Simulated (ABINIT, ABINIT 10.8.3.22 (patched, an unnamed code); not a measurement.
# Quasiparticle gap of BeSe (F-43m) in ABINIT

Wanted: ground state, empty states, screening and self-energy for BeSe (F-43m).

Method: PBE and many-body steps on it, plane waves, in ABINIT 10.8.3.22 (patched build).

The database entry behind the starting cell differs from later determinations by our own check (about 1.3 % short), so it need not match the best structure at ambient conditions.

**1. The structure**

Symmetry: F-43m, No. 216, cubic system. The conventional cell has a = 5.070 Å, b = 5.070 Å, c = 5.070 Å, α = 90.00°, β = 90.00°, γ = 90.00°. Nearest to Be lie 4 Se at 2.20 Å. Nearest to Se lie 4 Be at 2.20 Å. Farther neighbours and most contacts between anions are not listed.

The cell and positions come from the Crystallography Open Database and are kept as given unless a step says otherwise.

**2. Ground state**

This step: ABINIT 10.8.3.22 (patched build); DFT, PBE, plane waves, norm-conserving pseudopotentials.

The ground-state density comes first.

The input, run.abi:

```
acell 3*1.0 Angstrom
rprim 
  0.000000000000 2.535000000000 2.535000000000
  2.535000000000 -0.000000000000 2.535000000000
  2.535000000000 2.535000000000 -0.000000000000
ntypat 2
znucl 4 34
natom 2
typat 1 2
xred 
  0.000000000000 0.000000000000 0.000000000000
  0.250000000000 0.250000000000 0.250000000000
pp_dirpath "pseudos"
pseudos "Be.upf, Se.upf"
ecut 39
ngkpt 8 8 8
nshiftk 1
shiftk 0 0 0
kptopt 1
chksymbreak 0
nband 15
occopt 1
tolvrs 1e-10
nstep 60
prtwf 0
optforces 0
optstress 0
indata_prefix "in"
outdata_prefix "out"
tmpdata_prefix "tmp"
```

On the command line:

```sh
$ abinit run.abi > log
```

Numbers of over 12 decimals in the logs are rounded to 6 here.

The program printed:

```text
.Version 10.8.3.22 of ABINIT. v10.8.2 released Aug 2026.

 Symmetries : space group F-4 3 m (#216); Bravais cF (face-center cubic)
================================================================================
 Values of the parameters that define the memory need of the present run
     intxc =       0    ionmov =       0      iscf =       7    lmnmax =       6
     lnmax =       6     mgfft =      40  mpssoang =       3    mqgrid =    3001
     natom =       2  nloc_mem =       1    nspden =       1   nspinor =       1
    nsppol =       1      nsym =      24    n1xccc =    2501    ntypat =       2
    occopt =       1   xclevel =       2
-    mband =          15        mffmem =           1         mkmem =          29
       mpw =        2593          nfft =       64000          nkpt =          29
================================================================================
  Rough estimation (10% accuracy) of disk space for files :
================================================================================

--------------------------------------------------------------------------------
------------- Echo of variables that govern the present computation ------------
--------------------------------------------------------------------------------
 -outvars: echo values of preprocessed input variables --------
            acell      1.8897261259E+00  1.8897261259E+00  1.8897261259E+00 Bohr

      chksymbreak           0
             ecut      3.90000000E+01 Hartree
-          fftalg         112

              ixc     -101130
              kpt      0.00000000E+00  0.00000000E+00  0.00000000E+00
                       1.25000000E-01  0.00000000E+00  0.00000000E+00
                       2.50000000E-01  0.00000000E+00  0.00000000E+00
                       3.75000000E-01  0.00000000E+00  0.00000000E+00
                       5.00000000E-01  0.00000000E+00  0.00000000E+00
                       1.25000000E-01  1.25000000E-01  0.00000000E+00
                       2.50000000E-01  1.25000000E-01  0.00000000E+00
                       3.75000000E-01  1.25000000E-01  0.00000000E+00
                       5.00000000E-01  1.25000000E-01  0.00000000E+00
   [... 18 further rows ...]
                      -3.75000000E-01  5.00000000E-01  1.25000000E-01
                      -2.50000000E-01  5.00000000E-01  2.50000000E-01
         kptrlatt        8    0    0      0    8    0      0    0    8
          kptrlen      5.41978197E+01
P           mkmem          29
            natom           2
            nband          15
            ngfft          40      40      40
             nkpt          29
            nstep          60
             nsym          24
           ntypat           2
              occ      2.000000  2.000000  2.000000  2.000000  2.000000  2.000000
                       2.000000  2.000000  2.000000  2.000000  0.000000  0.000000
[...]
optforces           0
        optstress           0
            prtwf           0
            rprim      0.0000000000E+00  2.5350000000E+00  2.5350000000E+00
[...]
spgroup         216

           tolvrs      1.00000000E-10

             xred      0.0000000000E+00  0.0000000000E+00  0.0000000000E+00
[...]
znucl        4.00000   34.00000

================================================================================

 chkinp: Checking input parameters for consistency.

================================================================================
== DATASET  1 ==================================================================
-   mpi_nproc: 1, omp_nthreads: -1 (-1 if OMP is not activated)

--- !DatasetInfo
iteration_state: {dtset: 1, }
dimensions: {natom: 2, nkpt: 29, mband: 15, nsppol: 1, nspinor: 1, nspden: 1, mpw: 2593, }
cutoff_energies: {ecut:  39.0, pawecutdg:  -1.0, }
electrons: {nelect:   2.00000000E+01, charge:   0.00000000E+00, occopt:   1.00000000E+00, tsmear:   1.00000000E-02, }

 Real(R)+Recip(G) space primitive vectors, cartesian coordinates (Bohr,Bohr^-1):
 R(1)=  0.0000000  4.7904557  4.7904557  G(1)= -0.1043742  0.1043742  0.1043742
 R(2)=  4.7904557  0.0000000  4.7904557  G(2)=  0.1043742 -0.1043742  0.1043742
 R(3)=  4.7904557  4.7904557  0.0000000  G(3)=  0.1043742  0.1043742 -0.1043742
 Unit cell volume ucvol=  2.1986722E+02 bohr^3
 Angles (23,13,12)=  6.00000000E+01  6.00000000E+01  6.00000000E+01 degrees

 getcut: wavevector=  0.0000  0.0000  0.0000  ngfft=  40  40  40
         ecut(hartree)=     39.000   => boxcut(ratio)=   2.10025

--- Pseudopotential description ------------------------------------------------
- Be Generated using ONCVPSP code by D. R. Hamann
-  4.00000   4.00000  171031                  znucl, zion, pspdat
12 -101130 1 -1 1358                          pspcod,pspxc,lmax,lloc,mmax
     nproj     2     2     0
  pspatm : epsatm=    3.09777737
         --- l  ekb(1:nproj) -->
[...]
pspatm: atomic psp has been read  and splines computed

- Se Generated using ONCVPSP code by D. R. Hamann
- 34.00000  16.00000  171031                  znucl, zion, pspdat
12 -101130 2 -1 1214                          pspcod,pspxc,lmax,lloc,mmax
     nproj     2     2     2
  pspatm : epsatm=   29.53331881
         --- l  ekb(1:nproj) -->
[...]
2   -9.256960   -3.748206
 pspatm: atomic psp has been read  and splines computed

   6.52621923E+02                                ecore*ucvol(ha*bohr**3)
--------------------------------------------------------------------------------

_setup2: Arith. and geom. avg. npw (full set) are    2557.592    2557.566

================================================================================

--- !BeginCycle
iteration_state: {dtset: 1, }
solver: {iscf: 7, nstep: 60, nline: 4, wfoptalg: 0, }
tolerances: {tolvrs: 1.00E-10, }

     iter   Etot(hartree)      deltaE(h)  residm     vres2
 ETOT  1  -135.04807129384    -1.350E+02 1.634E+00 1.475E+01
 ETOT  2  -135.24819353415    -2.001E-01 2.658E-02 8.044E-01
 ETOT  3  -135.24826279261    -6.926E-05 2.795E-03 4.062E-02
 ETOT  4  -135.24826766623    -4.874E-06 1.796E-03 1.917E-03
 ETOT  5  -135.24826775249    -8.626E-08 6.878E-04 1.739E-04
 ETOT  6  -135.24826775883    -6.341E-09 3.722E-04 1.088E-05
 ETOT  7  -135.24826775924    -4.119E-10 1.113E-04 4.132E-07
 ETOT  8  -135.24826775927    -2.649E-11 1.184E-04 1.078E-08
 ETOT  9  -135.24826775927    -2.899E-12 7.989E-05 3.681E-10
 ETOT 10  -135.24826775927    -3.638E-12 9.624E-05 2.623E-12

 At SCF step   10       vres2   =  2.62E-12 < tolvrs=  1.00E-10 =>converged.

--- !ResultsGS
iteration_state: {dtset: 1, }
comment   : Summary of ground state results
lattice_vectors:
- [  0.0000000,   4.7904557,   4.7904557, ]
- [  4.7904557,  -0.0000000,   4.7904557, ]
- [  4.7904557,   4.7904557,  -0.0000000, ]
lattice_lengths: [   6.77473,    6.77473,    6.77473, ]
lattice_angles: [ 60.000,  60.000,  60.000, ] # degrees, (23, 13, 12)
lattice_volume:   2.1986722E+02
convergence: {deltae: -3.638E-12, res2:  2.623E-12, residm:  9.624E-05, diffor:  0.000E+00, }
etotal    :  -1.35248268E+02
entropy   :   0.00000000E+00
fermie    :   1.50479121E-01
cartesian_stress_tensor: null
pressure_GPa: null
xred      :
- [  0.0000E+00,   0.0000E+00,   0.0000E+00, Be]
- [  2.5000E-01,   2.5000E-01,   2.5000E-01, Se]
cartesian_forces: null
force_length_stats: {min: null, max: null, mean: null, }

 Integrated electronic density in atomic spheres:
 ------------------------------------------------
 Atom  Sphere_radius  Integrated_density
    1        2.00000          3.16750591
    2        2.00000         13.38085733
================================================================================

 ----iterations are completed or convergence reached----

 Mean square residual over all n,k,spin=   35.464E-08; max=  96.241E-06
 reduced coordinates (array xred) for    2 atoms
       0.000000000000      0.000000000000      0.000000000000
       0.250000000000      0.250000000000      0.250000000000
 rms dE/dt=  0.0000E+00; max dE/dt=  0.0000E+00; dE/dt below (all hartree)
    1       0.000000000000      0.000000000000      0.000000000000
    2       0.000000000000      0.000000000000      0.000000000000

 cartesian coordinates (angstrom) at end:
    1      0.000000     0.000000     0.000000
    2      1.267500     1.267500     1.267500
 length scales=  1.889726125908  1.889726125908  1.889726125908 bohr
              =  1.000000000000  1.000000000000  1.000000000000 angstroms
 prteigrs : about to open file out_EIG
 Fermi (or HOMO) energy (hartree) =   0.15048   Average Vxc (hartree)=  -0.37764
 Eigenvalues (hartree) for nkpt=  29  k points:
 kpt#   1, nband= 15, wtk=  0.00195, kpt=  0.0000  0.0000  0.0000 (reduced coord)
  -3.50874   -1.57109   -1.57109   -1.57109   -1.57081   -1.57081   -0.36727    0.15048
   0.15048    0.15048    0.32313    0.33511    0.33511    0.33511    0.60338
 prteigrs : prtvol=0 or 1, do not print more k-points.

--- !EnergyTerms
iteration_state     : {dtset: 1, }
comment             : Components of total free energy in Hartree
kinetic             :  8.70941974491426E+01
hartree             :  3.81706344595113E+01
xc                  : -2.66864368063640E+01
Ewald energy        : -7.04385117318806E+01
psp_core            :  2.96825474169109E+00
local_psp           : -1.04454119488970E+02
non_local_psp       : -6.19022863824048E+01
total_energy        : -1.35248267759274E+02
total_energy_eV     : -3.68029285309747E+03
band_energy         : -2.31190820269791E+01

== END DATASET(S) ==============================================================
================================================================================

 -outvars: echo values of variables after computation  --------
           etotal     -1.3524826776E+02
            nband          15
             nkpt          29
          spgroup         216
 [... the other variables as echoed above ...]

 Calculation completed.
```

The job ended after 33 s (1 MPI rank of Intel Xeon Platinum 8375C at 2.90GHz (Ice Lake), shared host; peak memory 0.08 GiB).

This step gave:

```
total energy               : -3680.2929 eV
gap                        : 2.536 eV
k of the valence top       : 0, 0, 0
k of the conduction bottom : 0.5, 0.5, 0
least direct gap           : 4.698 eV
```

The gap is indirect, with the least direct gap 2.16 eV higher.

(Continued in part 2 of 3.)

[Paths, hosts, dates, memory and timing lines, banners, echoed tables and standing remarks are left out of the program output.]

[Logs are printed without paths, hosts, clocks, repeated set-up lines and the standing remarks that a program may print on its own settings, such as how far it seeks lower states.]

[Runs of the session that timed out or met a known fault of the program may be left out.]

[Hosts, paths, dates, database ids (printed as entryN), source tags and the programs' standing remarks are cut or masked in the printed files.]

[G0W0 gaps are taken among the corrected bands and points alone; a level outside them can change the order at an edge.]

[Where the unnamed code stands beside ABINIT at settings called matched, ABINIT's density can come from a denser mesh and the files from another edition; pairs whose starting gaps differed by over 0.03 eV were left out, so agreement reads better than it is.]
